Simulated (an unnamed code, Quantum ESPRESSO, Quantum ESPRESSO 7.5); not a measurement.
**The work function of Ta(100), 7 layers, level by level**

How much energy does it take to lift an electron out of Ta(100), 7 layers, and how far do the settings matter?

Main program and level: Quantum ESPRESSO 7.5; plane-wave DFT, PBE, GBRV ultrasoft pseudopotentials (geometry and cross-check by the unnamed code with PAW datasets; geometry under PBE).

**Measured values to reproduce.**

For Ta (clean (100) face), “Anisotropic work function of elemental crystals” (2019, arxiv:1902.07811) quotes earlier work: work function (clean (100) face) 4.1 eV.

## (1) Starting point

The cell holds 7 atoms: 7 Ta. Its edges and angles: a = 3.310 Å, b = 3.310 Å, c = 25.930 Å, α = 90.0°, β = 90.0°, γ = 90.0°. It derives from Ta. Vacuum lies along c.

## (2) Relaxation with the unnamed code

A relaxation in the unnamed code fixes the structure of this slab for the runs on it.

input.yaml reads:

```yaml
crystal:
  lattice:
    - [3.31, 0.0, 0.0]
    - [0.0, 3.31, 0.0]
    - [0.0, 0.0, 25.93]
  atoms:
    - { symbol: Ta, position: [0.0, 0.0, 0.3085229464] }
    - { symbol: Ta, position: [0.5, 0.5, 0.3723486309] }
    - { symbol: Ta, position: [0.0, 0.0, 0.4361743155] }
    - { symbol: Ta, position: [0.5, 0.5, 0.5] }
    - { symbol: Ta, position: [0.0, 0.0, 0.5638256845] }
    - { symbol: Ta, position: [0.5, 0.5, 0.6276513691] }
    - { symbol: Ta, position: [0.0, 0.0, 0.6914770536] }
kpoints:
  mp_grid: { grid: [8, 8, 1] }
hamiltonian:
  xc: pbe
scf:
  occupations: { method: fermi_dirac, width: 0.1 }
  convergence: { dr2_threshold: 1.0e-08 }
efield:
  axis: 3
  dipole_correction: true
  ramp_position: 0.97
  ramp_width: 0.04
relax:
  f_tol: 0.01
  constraints: [{ sites: [2, 3, 4] }]
output:
  write_potential: true
  write_density: true
  volumetric_format: npy
```

Started as:

```bash
> dft run input.yaml --threads 4 --pin off --max-ram 8192MiB --backend cpu --events-out ev --progress --plain --runs-dir out
```

Numbers of over 12 decimals in the logs are rounded to 6 here.

Log:

```text
Engine: dft, aarch64-unknown-linux-gnu
Pseudopotentials: kind: paw
Pseudopotential: Ta, paw, valence charge 13, recommended cutoff 420 eV (normal), Ta.paw
Functional definition: PBE
  parameter kappa = 0.804
  parameter beta = 0.066725
  exchange = pbe_x(kappa = kappa, mu = beta*pi^2/3)
  correlation = pbe_c(beta = beta)
Crystal: 7 atoms, lattice volume = 284.092 Å³
Basis set: ecut = 420 eV, 5575 PW (Γ), exchange–correlation on 48×48×360 points (8 copies of the dense FFT grid, shifted against one another)
Bands: 55, of which v1, the nominal top of the filled ones, is band 46 counted from 1 (45 counted from 0)
Symmetry: 8 space group operations
k-points: 15 of 64
Non-local potential: Ta, projectors of the file, l = 0: 3, l = 1: 2, l = 2: 2, l = 3: 1
PAW form: soft (Blöchl's): semilocal exchange-correlation on the pseudo side does not see the compensation charge
PAW one-centre angular grid: Ta, 590 points (default); XC on 64 Gauss nodes
Initial density: superposition of atomic densities (neutral atoms: chi_scale 0, normalization atom), corrected by the library's trained network
Initial wavefunctions: pseudopotential atomic-orbital guess
Functional: x = pbe(κ = 0.804, μ = 0.219515), c = pbe(β = 0.066725)
SCF iter   1: F=—  HF=-69522.274195 eV  |F-HF|=—  |Δ(HF+E_count)|=         —  Δρ=9.13e-3  dr2=6.04e0  ethr=1.77e-3  p=-0.002 e·Å  D=-1.03e-3 V/Å  ΔV_dip=0.03 eV  dr2_dipole=3.61e-3  V_vac-E_F(+/−)=4.25/4.22 eV  ⟨swp⟩=9.1  Hψ=3947  notcnv=0
efield: sawtooth ramp at fractional position 0.9700 (set: `efield.ramp_position`, or a place that a band, a saddle search or an elastic batch's reference lends), width 0.0400; the density the first Hamiltonian is built on has a dipole p = -0.002 e·Å; the dipole correction subtracts the counter field D = -1.03e-3 V/Å, which shifts the + side's vacuum level by +0.03 eV against the − side's; the planar-averaged density in the ramp window peaks in size at 6.5e-5 e/Å³
preconditioner: auto → LDOS  [metal: Δε(μ)=0.015 eV  Ē_g=3.601 eV  σ=0.100 eV  W_gap=0.04  n_scr=62 (ndim 8)  ℏωp=13.0 eV  f_vac=0.471  D(μ)=7.34/eV (n_scr^D=52)  β→1.0]
SCF iter   2: F=—  HF=-69522.161097 eV  |F-HF|=—  |Δ(HF+E_count)|=   1.13e-1  Δρ=4.63e-3  dr2=7.40e-1  ethr=1.77e-3  p=0.000 e·Å  D=1.93e-4 V/Å  ΔV_dip=-0.01 eV  dr2_dipole=2.27e-4  V_vac-E_F(+/−)=3.92/3.92 eV  ⟨swp⟩=3.8  Hψ=1164  notcnv=0
SCF iter   3: F=—  HF=-69522.136964 eV  |F-HF|=—  |Δ(HF+E_count)|=   2.41e-2  Δρ=8.23e-4  dr2=1.91e-2  ethr=8.13e-4  p=-0.000 e·Å  D=-5.11e-6 V/Å  ΔV_dip=0.00 eV  dr2_dipole=2.15e-6  V_vac-E_F(+/−)=3.99/3.99 eV  ⟨swp⟩=2.1  Hψ=922  notcnv=0
SCF iter   4: F=—  HF=-69522.137626 eV  |F-HF|=—  |Δ(HF+E_count)|=   6.62e-4  Δρ=2.11e-4  dr2=2.21e-4  ethr=2.10e-5  p=0.000 e·Å  D=1.92e-5 V/Å  ΔV_dip=-0.00 eV  dr2_dipole=7.54e-8  V_vac-E_F(+/−)=3.98/3.99 eV  ⟨swp⟩=1.8  Hψ=978  notcnv=0
SCF iter   5: F=—  HF=-69522.137721 eV  |F-HF|=—  |Δ(HF+E_count)|=   9.53e-5  Δρ=7.99e-5  dr2=1.45e-4  ethr=2.43e-7  p=0.000 e·Å  D=6.00e-6 V/Å  ΔV_dip=-0.00 eV  dr2_dipole=1.87e-9  V_vac-E_F(+/−)=3.99/3.99 eV  ⟨swp⟩=3.2  Hψ=1356  notcnv=0
SCF iter   6: F=—  HF=-69522.137729 eV  |F-HF|=—  |Δ(HF+E_count)|=   8.13e-6  Δρ=2.79e-5  dr2=1.95e-5  ethr=1.60e-7  p=0.000 e·Å  D=7.65e-6 V/Å  ΔV_dip=-0.00 eV  dr2_dipole=1.89e-8  V_vac-E_F(+/−)=3.99/4.00 eV  ⟨swp⟩=1.3  Hψ=835  notcnv=0
SCF iter   7: F=—  HF=-69522.137733 eV  |F-HF|=—  |Δ(HF+E_count)|=   3.40e-6  Δρ=6.71e-6  dr2=3.08e-7  ethr=2.14e-8  p=0.000 e·Å  D=2.59e-6 V/Å  ΔV_dip=-0.00 eV  dr2_dipole=1.47e-12  V_vac-E_F(+/−)=4.00/4.00 eV  ⟨swp⟩=1.7  Hψ=928  notcnv=0
SCF iter   8: F=—  HF=-69522.137820 eV  |F-HF|=—  |Δ(HF+E_count)|=   8.69e-5  Δρ=2.87e-6  dr2=8.67e-8  ethr=3.39e-10  p=0.000 e·Å  D=3.61e-6 V/Å  ΔV_dip=-0.00 eV  dr2_dipole=2.05e-11  V_vac-E_F(+/−)=4.00/4.00 eV  ⟨swp⟩=2.9  Hψ=1611  notcnv=0
SCF iter   9: F=-69522.137820 eV  HF=-69522.137820 eV  |F-HF|=1.08e-9  |Δ(HF+E_count)|=   1.65e-8  Δρ=7.64e-7  dr2=3.95e-9  ethr=1.10e-11  p=0.000 e·Å  D=2.99e-6 V/Å  ΔV_dip=-0.00 eV  dr2_dipole=1.22e-13  V_vac-E_F(+/−)=4.00/4.00 eV  ⟨swp⟩=8.6  Hψ=6518  notcnv=0
SCF 1 converged in 9 iterations: F = -69522.137820 eV  dr2 = 3.95e-9
  greatest PAW one-centre occupation: 0.999 electrons in one spin orbital (limit 2), on the Ta atom at site 4 (counted from 0), in its partial waves of l = 0
relax step   1: F+E_penalty+E_count = -69522.13781983 eV  Δ(F+E_penalty+E_count) = +0.000e0 eV  max|allowed force component| = 1.182e0 eV/Å  Δτ_max = 0.0000 Å  (9 SCF iters, accepted)
Initial density: handed on by an earlier stage of this run
Initial wavefunctions: those handed on with the density
SCF iter   1: F=—  HF=-69522.673226 eV  |F-HF|=—  |Δ(HF+E_count)|=         —  Δρ=1.85e-2  dr2=7.64e0  ethr=3.10e-3  p=0.000 e·Å  D=2.73e-6 V/Å  ΔV_dip=-0.00 eV  dr2_dipole=6.15e-9  V_vac-E_F(+/−)=4.10/4.10 eV  ⟨swp⟩=7.8  Hψ=2449  notcnv=0
efield: sawtooth ramp at fractional position 0.9700 (set: `efield.ramp_position`, or a place that a band, a saddle search or an elastic batch's reference lends), width 0.0400; the density the first Hamiltonian is built on has a dipole p = 0.000 e·Å; the dipole correction subtracts the counter field D = 2.73e-6 V/Å, which shifts the + side's vacuum level by -0.00 eV against the − side's; the planar-averaged density in the ramp window peaks in size at 2.2e-6 e/Å³
preconditioner: auto → LDOS  [metal: Δε(μ)=0.036 eV  Ē_g=3.745 eV  σ=0.100 eV  W_gap=0.09  n_scr=62 (ndim 8)  ℏωp=13.0 eV  f_vac=0.483  D(μ)=7.08/eV (n_scr^D=44)  β→1.0]
SCF iter   2: F=—  HF=-69522.295708 eV  |F-HF|=—  |Δ(HF+E_count)|=   3.78e-1  Δρ=8.13e-3  dr2=5.06e-1  ethr=3.10e-3  p=0.000 e·Å  D=1.08e-4 V/Å  ΔV_dip=-0.00 eV  dr2_dipole=1.15e-4  V_vac-E_F(+/−)=3.76/3.77 eV  ⟨swp⟩=3.8  Hψ=1461  notcnv=0
SCF iter   3: F=—  HF=-69522.238428 eV  |F-HF|=—  |Δ(HF+E_count)|=   5.73e-2  Δρ=2.74e-3  dr2=1.48e-1  ethr=5.56e-4  p=0.000 e·Å  D=3.18e-5 V/Å  ΔV_dip=-0.00 eV  dr2_dipole=8.52e-7  V_vac-E_F(+/−)=3.82/3.82 eV  ⟨swp⟩=4.1  Hψ=1731  notcnv=0
SCF iter   4: F=—  HF=-69522.227523 eV  |F-HF|=—  |Δ(HF+E_count)|=   1.09e-2  Δρ=6.81e-4  dr2=6.94e-3  ethr=1.62e-4  p=0.000 e·Å  D=1.11e-5 V/Å  ΔV_dip=-0.00 eV  dr2_dipole=4.24e-9  V_vac-E_F(+/−)=3.78/3.78 eV  ⟨swp⟩=1.6  Hψ=887  notcnv=0
SCF iter   5: F=—  HF=-69522.227049 eV  |F-HF|=—  |Δ(HF+E_count)|=   4.75e-4  Δρ=1.36e-4  dr2=1.43e-4  ethr=7.63e-6  p=0.000 e·Å  D=6.81e-6 V/Å  ΔV_dip=-0.00 eV  dr2_dipole=5.14e-11  V_vac-E_F(+/−)=3.75/3.75 eV  ⟨swp⟩=2.0  Hψ=1028  notcnv=0
[...]
SCF iter   7: F=—  HF=-69522.368949 eV  |F-HF|=—  |Δ(HF+E_count)|=   1.14e-4  Δρ=1.04e-5  dr2=4.68e-7  ethr=9.85e-9  p=-0.000 e·Å  D=-1.33e-6 V/Å  ΔV_dip=0.00 eV  dr2_dipole=3.74e-11  V_vac-E_F(+/−)=3.82/3.82 eV  ⟨swp⟩=2.3  Hψ=1349  notcnv=0
SCF iter   8: F=—  HF=-69522.368949 eV  |F-HF|=—  |Δ(HF+E_count)|=   2.32e-7  Δρ=3.12e-6  dr2=3.89e-8  ethr=5.14e-10  p=-0.000 e·Å  D=-6.06e-7 V/Å  ΔV_dip=0.00 eV  dr2_dipole=4.43e-12  V_vac-E_F(+/−)=3.82/3.82 eV  ⟨swp⟩=2.8  Hψ=1646  notcnv=0
SCF iter   9: F=-69522.368949 eV  HF=-69522.368949 eV  |F-HF|=2.18e-9  |Δ(HF+E_count)|=   4.88e-8  Δρ=7.52e-7  dr2=5.12e-9  ethr=1.10e-11  p=-0.000 e·Å  D=-5.02e-7 V/Å  ΔV_dip=0.00 eV  dr2_dipole=6.26e-12  V_vac-E_F(+/−)=3.82/3.82 eV  ⟨swp⟩=11.1  Hψ=6412  notcnv=0
SCF 3 converged in 9 iterations: F = -69522.368949 eV  dr2 = 5.12e-9
  greatest PAW one-centre occupation: 1.000 electrons in one spin orbital (limit 2), on the Ta atom at site 1 (counted from 0), in its partial waves of l = 0
relax step   3: F+E_penalty+E_count = -69522.36894940 eV  Δ(F+E_penalty+E_count) = -1.418e-1 eV  max|allowed force component| = 2.376e-1 eV/Å  Δτ_max = 0.1247 Å  (9 SCF iters, accepted)
[...]
relax step   4: F+E_penalty+E_count = -69522.37576617 eV  Δ(F+E_penalty+E_count) = -6.817e-3 eV  max|allowed force component| = 6.625e-2 eV/Å  Δτ_max = 0.0416 Å  (9 SCF iters, accepted)
SCF iter   1: F=—  HF=-69522.377972 eV  |F-HF|=—  |Δ(HF+E_count)|=         —  Δρ=1.19e-3  dr2=3.56e-2  ethr=7.13e-4  p=-0.000 e·Å  D=-4.19e-7 V/Å  ΔV_dip=0.00 eV  dr2_dipole=5.17e-10  V_vac-E_F(+/−)=3.83/3.83 eV  ⟨swp⟩=2.5  Hψ=1187  notcnv=0
efield: sawtooth ramp at fractional position 0.9700 (set: `efield.ramp_position`, or a place that a band, a saddle search or an elastic batch's reference lends), width 0.0400; the density the first Hamiltonian is built on has a dipole p = -0.000 e·Å; the dipole correction subtracts the counter field D = -4.19e-7 V/Å, which shifts the + side's vacuum level by +0.00 eV against the − side's; the planar-averaged density in the ramp window peaks in size at 5.9e-6 e/Å³
preconditioner: auto → LDOS  [metal: Δε(μ)=0.011 eV  Ē_g=3.672 eV  σ=0.100 eV  W_gap=0.03  n_scr=62 (ndim 8)  ℏωp=13.0 eV  f_vac=0.481  D(μ)=7.76/eV (n_scr^D=54)  β→1.0]
SCF iter   2: F=—  HF=-69522.377227 eV  |F-HF|=—  |Δ(HF+E_count)|=   7.45e-4  Δρ=6.47e-4  dr2=1.13e-2  ethr=3.92e-5  p=0.000 e·Å  D=6.42e-7 V/Å  ΔV_dip=-0.00 eV  dr2_dipole=1.28e-8  V_vac-E_F(+/−)=3.80/3.80 eV  ⟨swp⟩=2.0  Hψ=1050  notcnv=0
SCF iter   3: F=—  HF=-69522.376755 eV  |F-HF|=—  |Δ(HF+E_count)|=   4.72e-4  Δρ=1.47e-4  dr2=3.95e-4  ethr=1.25e-5  p=-0.000 e·Å  D=-7.46e-7 V/Å  ΔV_dip=0.00 eV  dr2_dipole=4.82e-9  V_vac-E_F(+/−)=3.82/3.82 eV  ⟨swp⟩=2.0  Hψ=953  notcnv=0
SCF iter   4: F=—  HF=-69522.376720 eV  |F-HF|=—  |Δ(HF+E_count)|=   3.54e-5  Δρ=3.36e-5  dr2=9.57e-6  ethr=4.34e-7  p=-0.000 e·Å  D=-3.15e-7 V/Å  ΔV_dip=0.00 eV  dr2_dipole=3.46e-10  V_vac-E_F(+/−)=3.82/3.82 eV  ⟨swp⟩=2.1  Hψ=1150  notcnv=0
SCF iter   5: F=—  HF=-69522.376802 eV  |F-HF|=—  |Δ(HF+E_count)|=   8.24e-5  Δρ=8.91e-6  dr2=7.47e-7  ethr=1.05e-8  p=-0.000 e·Å  D=-2.08e-7 V/Å  ΔV_dip=0.00 eV  dr2_dipole=3.49e-15  V_vac-E_F(+/−)=3.82/3.82 eV  ⟨swp⟩=2.7  Hψ=1457  notcnv=0
SCF iter   6: F=—  HF=-69522.376802 eV  |F-HF|=—  |Δ(HF+E_count)|=   2.29e-7  Δρ=2.76e-6  dr2=1.24e-7  ethr=8.21e-10  p=-0.000 e·Å  D=-1.35e-7 V/Å  ΔV_dip=0.00 eV  dr2_dipole=6.44e-12  V_vac-E_F(+/−)=3.82/3.82 eV  ⟨swp⟩=2.2  Hψ=1168  notcnv=0
SCF iter   7: F=—  HF=-69522.376802 eV  |F-HF|=—  |Δ(HF+E_count)|=   1.92e-8  Δρ=9.38e-7  dr2=1.53e-8  ethr=1.36e-10  p=-0.000 e·Å  D=-1.32e-7 V/Å  ΔV_dip=0.00 eV  dr2_dipole=8.61e-13  V_vac-E_F(+/−)=3.82/3.82 eV  ⟨swp⟩=2.3  Hψ=1141  notcnv=0
SCF iter   8: F=-69522.376802 eV  HF=-69522.376802 eV  |F-HF|=1.02e-10  |Δ(HF+E_count)|=  1.60e-10  Δρ=3.39e-7  dr2=7.89e-10  ethr=1.10e-11  p=-0.000 e·Å  D=-1.32e-7 V/Å  ΔV_dip=0.00 eV  dr2_dipole=8.34e-17  V_vac-E_F(+/−)=3.82/3.82 eV  ⟨swp⟩=10.3  Hψ=5741  notcnv=0
SCF 5 converged in 8 iterations: F = -69522.376802 eV  dr2 = 7.89e-10
relax step   5: F+E_penalty+E_count = -69522.37680227 eV  Δ(F+E_penalty+E_count) = -1.036e-3 eV  max|allowed force component| = 6.600e-3 eV/Å  Δτ_max = 0.0144 Å  (8 SCF iters, accepted)
NSCF: frozen V_eff on 15 k-points
the search or the solves at the SCF's close seem to have found levels that the self-consistency loop had missed (the run counts 1). By its estimate they hold under 1e-12 electrons; where the run keeps them, the occupations were computed again with them
WARN: The output density's exchange-correlation potential varies sharply where the density is thin. Do not read a vacuum level from v_tot or v_xc, or from such a field of the output density. On a cell that repeats whose density bears no net charge and no dipole along the vacuum's axis use v_es (v_loc + v_h of the components); under efield.dipole_correction with no amplitude use v_es + v_field, which holds any externa [...]
SCF converged after 8 iterations
Free energy (F): -69522.376802 eV
Harris-Foulkes:  -69522.376802 eV  (|F-HF|=1.02e-10)
Internal energy: -69522.121716 eV  (E = F + TS)
E sigma→0 (E₀):  -69522.249259 eV
Entropy (-TS):   -0.255086 eV (-36.441 meV/atom)
Fermi energy:    6.376971 eV
Dipole field:    D = -0.000000 V/Å  (p = -0.000000 e·Å, saw-weighted, corrected)
Work function:   Φ+ = 3.8197 eV   Φ− = 3.8197 eV
Levels:          The Fermi level and band energies are counted from a zero that moves with the ramp; work functions are not
--- Per-component energies (eV) ---
  E_band       = -1862.462578
  E_kinetic    = 2555.426404
  E_local      = -97494.680403  (includes V_loc(G=0)·N_el)
  E_nonlocal   = 104.746699
  E_hartree    = 47592.084170
  E_xc         = -1524.761889
  E_vxc        = -1422.331166  (∫ρ·V_xc dr)
  E_paw        = -58775.956728  (= ΣΔE_a)
  E_vpaw       = -789.800188  (= ΣTr[D̂ρ^β])
  E_aug_tail   = 0.001050  (compensation charges beyond the density's cutoff)
  E_efield     = 0.000000  (sawtooth field / dipole correction)
  E_vefield    = 0.000003  (∫n·V_field dr)
  E_ewald      = 38021.018982
  E_smearing   = -0.255086  (= −TS)
  E_closure    = -0.000000  (closes the sum)
  Σ components = -69522.376802   (vs F -69522.376802, Δ=0.00e0)
--- Forces (eV/Å), atoms counted from 1 ---
  atom   1  Ta     0.00000000     0.00000000     0.00637377
  atom   2  Ta    -0.00000000     0.00000000    -0.00659993
  atom   3  Ta     0.00000000     0.00000000    -0.27477660
  atom   4  Ta    -0.00000000     0.00000000     0.00000040
  atom   5  Ta    -0.00000000     0.00000000     0.27477753
  atom   6  Ta     0.00000000     0.00000000     0.00659801
  atom   7  Ta     0.00000000     0.00000000    -0.00637311
  max |Σ_I F_I| component: 7.20e-8 eV/Å
--- Band table (eV; the first three rows and the last of 15) ---
  k-point 0: bands = [... 42 lower, 6.9596, 6.9596, 6.9709, 6.9709, 7.0679, 7.0867, 7.0988, 7.0988, ... 5 higher]
  k-point 1: bands = [... 42 lower, 6.3186, 6.5206, 6.5665, 6.7435, 6.8478, 7.3142, 7.3569, 7.3912, ... 5 higher]
  k-point 2: bands = [... 42 lower, 5.8838, 5.9652, 6.0941, 6.5457, 6.8110, 6.8996, 7.1857, 7.8179, ... 5 higher]
  k-point 14: bands = [... 42 lower, 5.1676, 5.8174, 5.8174, 6.9258, 6.9258, 8.4954, 8.4954, 8.6655, ... 5 higher]
--- Relaxed structure (5 steps of the walk, 5 accepted, 0 SCFs on fresh bases) ---
  F+E_penalty+E_count = -69522.37680227 eV   max|allowed force component| = 6.600e-3 eV/Å
  atoms:
    - { symbol: Ta, position: [0, 0.0, 0.314882] }
    - { symbol: Ta, position: [0.5, 0.5, 0.371354] }
    - { symbol: Ta, position: [0.0, 0.0, 0.4361743155] }
    - { symbol: Ta, position: [0.5, 0.5, 0.5] }
    - { symbol: Ta, position: [0.0, 0.0, 0.5638256845] }
    - { symbol: Ta, position: [0.5, 0.5, 0.628646] }
    - { symbol: Ta, position: [0, 0.0, 0.685118] }
```

Run time: 23 s. Hardware: 4 threads of Arm Neoverse V2, shared host; peak memory 0.69 GiB.

Step by step:

```
step  energy less that of the first step (eV)  largest force component (eV/Å)
   1                                   0.0000                          1.1824
   2                                  -0.0894                          1.3648
   3                                  -0.2311                          0.2376
   4                                  -0.2379                          0.0662
   5                                  -0.2390                          0.0066
```

The atoms that moved most (Å):

```
atom     dx     dy      dz  length
 Ta1  0.000  0.000   0.165   0.165
 Ta7  0.000  0.000  -0.165   0.165
 Ta6  0.000  0.000   0.026   0.026
 Ta2  0.000  0.000  -0.026   0.026
```

The relaxation lowers the energy by 34 meV an atom. Held were the atoms numbered 3, 4 and 5; the forces quoted are those on the free ones.

This step gave:

```
free energy                     : -69522.3768 eV
energy at zero smearing         : -69522.2493 eV
smearing term TS                : 0.2551 eV
Fermi energy                    : 6.377 eV
symmetry operations             : 8
work function of the upper face : 3.820 eV
work function of the lower face : 3.820 eV
dipole along the normal         : -2.24e-7 e·Å
```

(Continued in part 2 of 6.)

[Logs are printed without paths, hosts, clocks, repeated set-up lines and the standing remarks that a program may print on its own settings, such as how far it seeks lower states.]

[Hosts, paths, dates, database ids (printed as entryN), source tags and the programs' standing remarks are cut or masked in the printed files.]

[Maps of the electrostatic potential energy from the unnamed code leave out the sawtooth potential of an applied field or a dipole correction, so their vacuum need not be flat; planar profiles and work functions include it.]
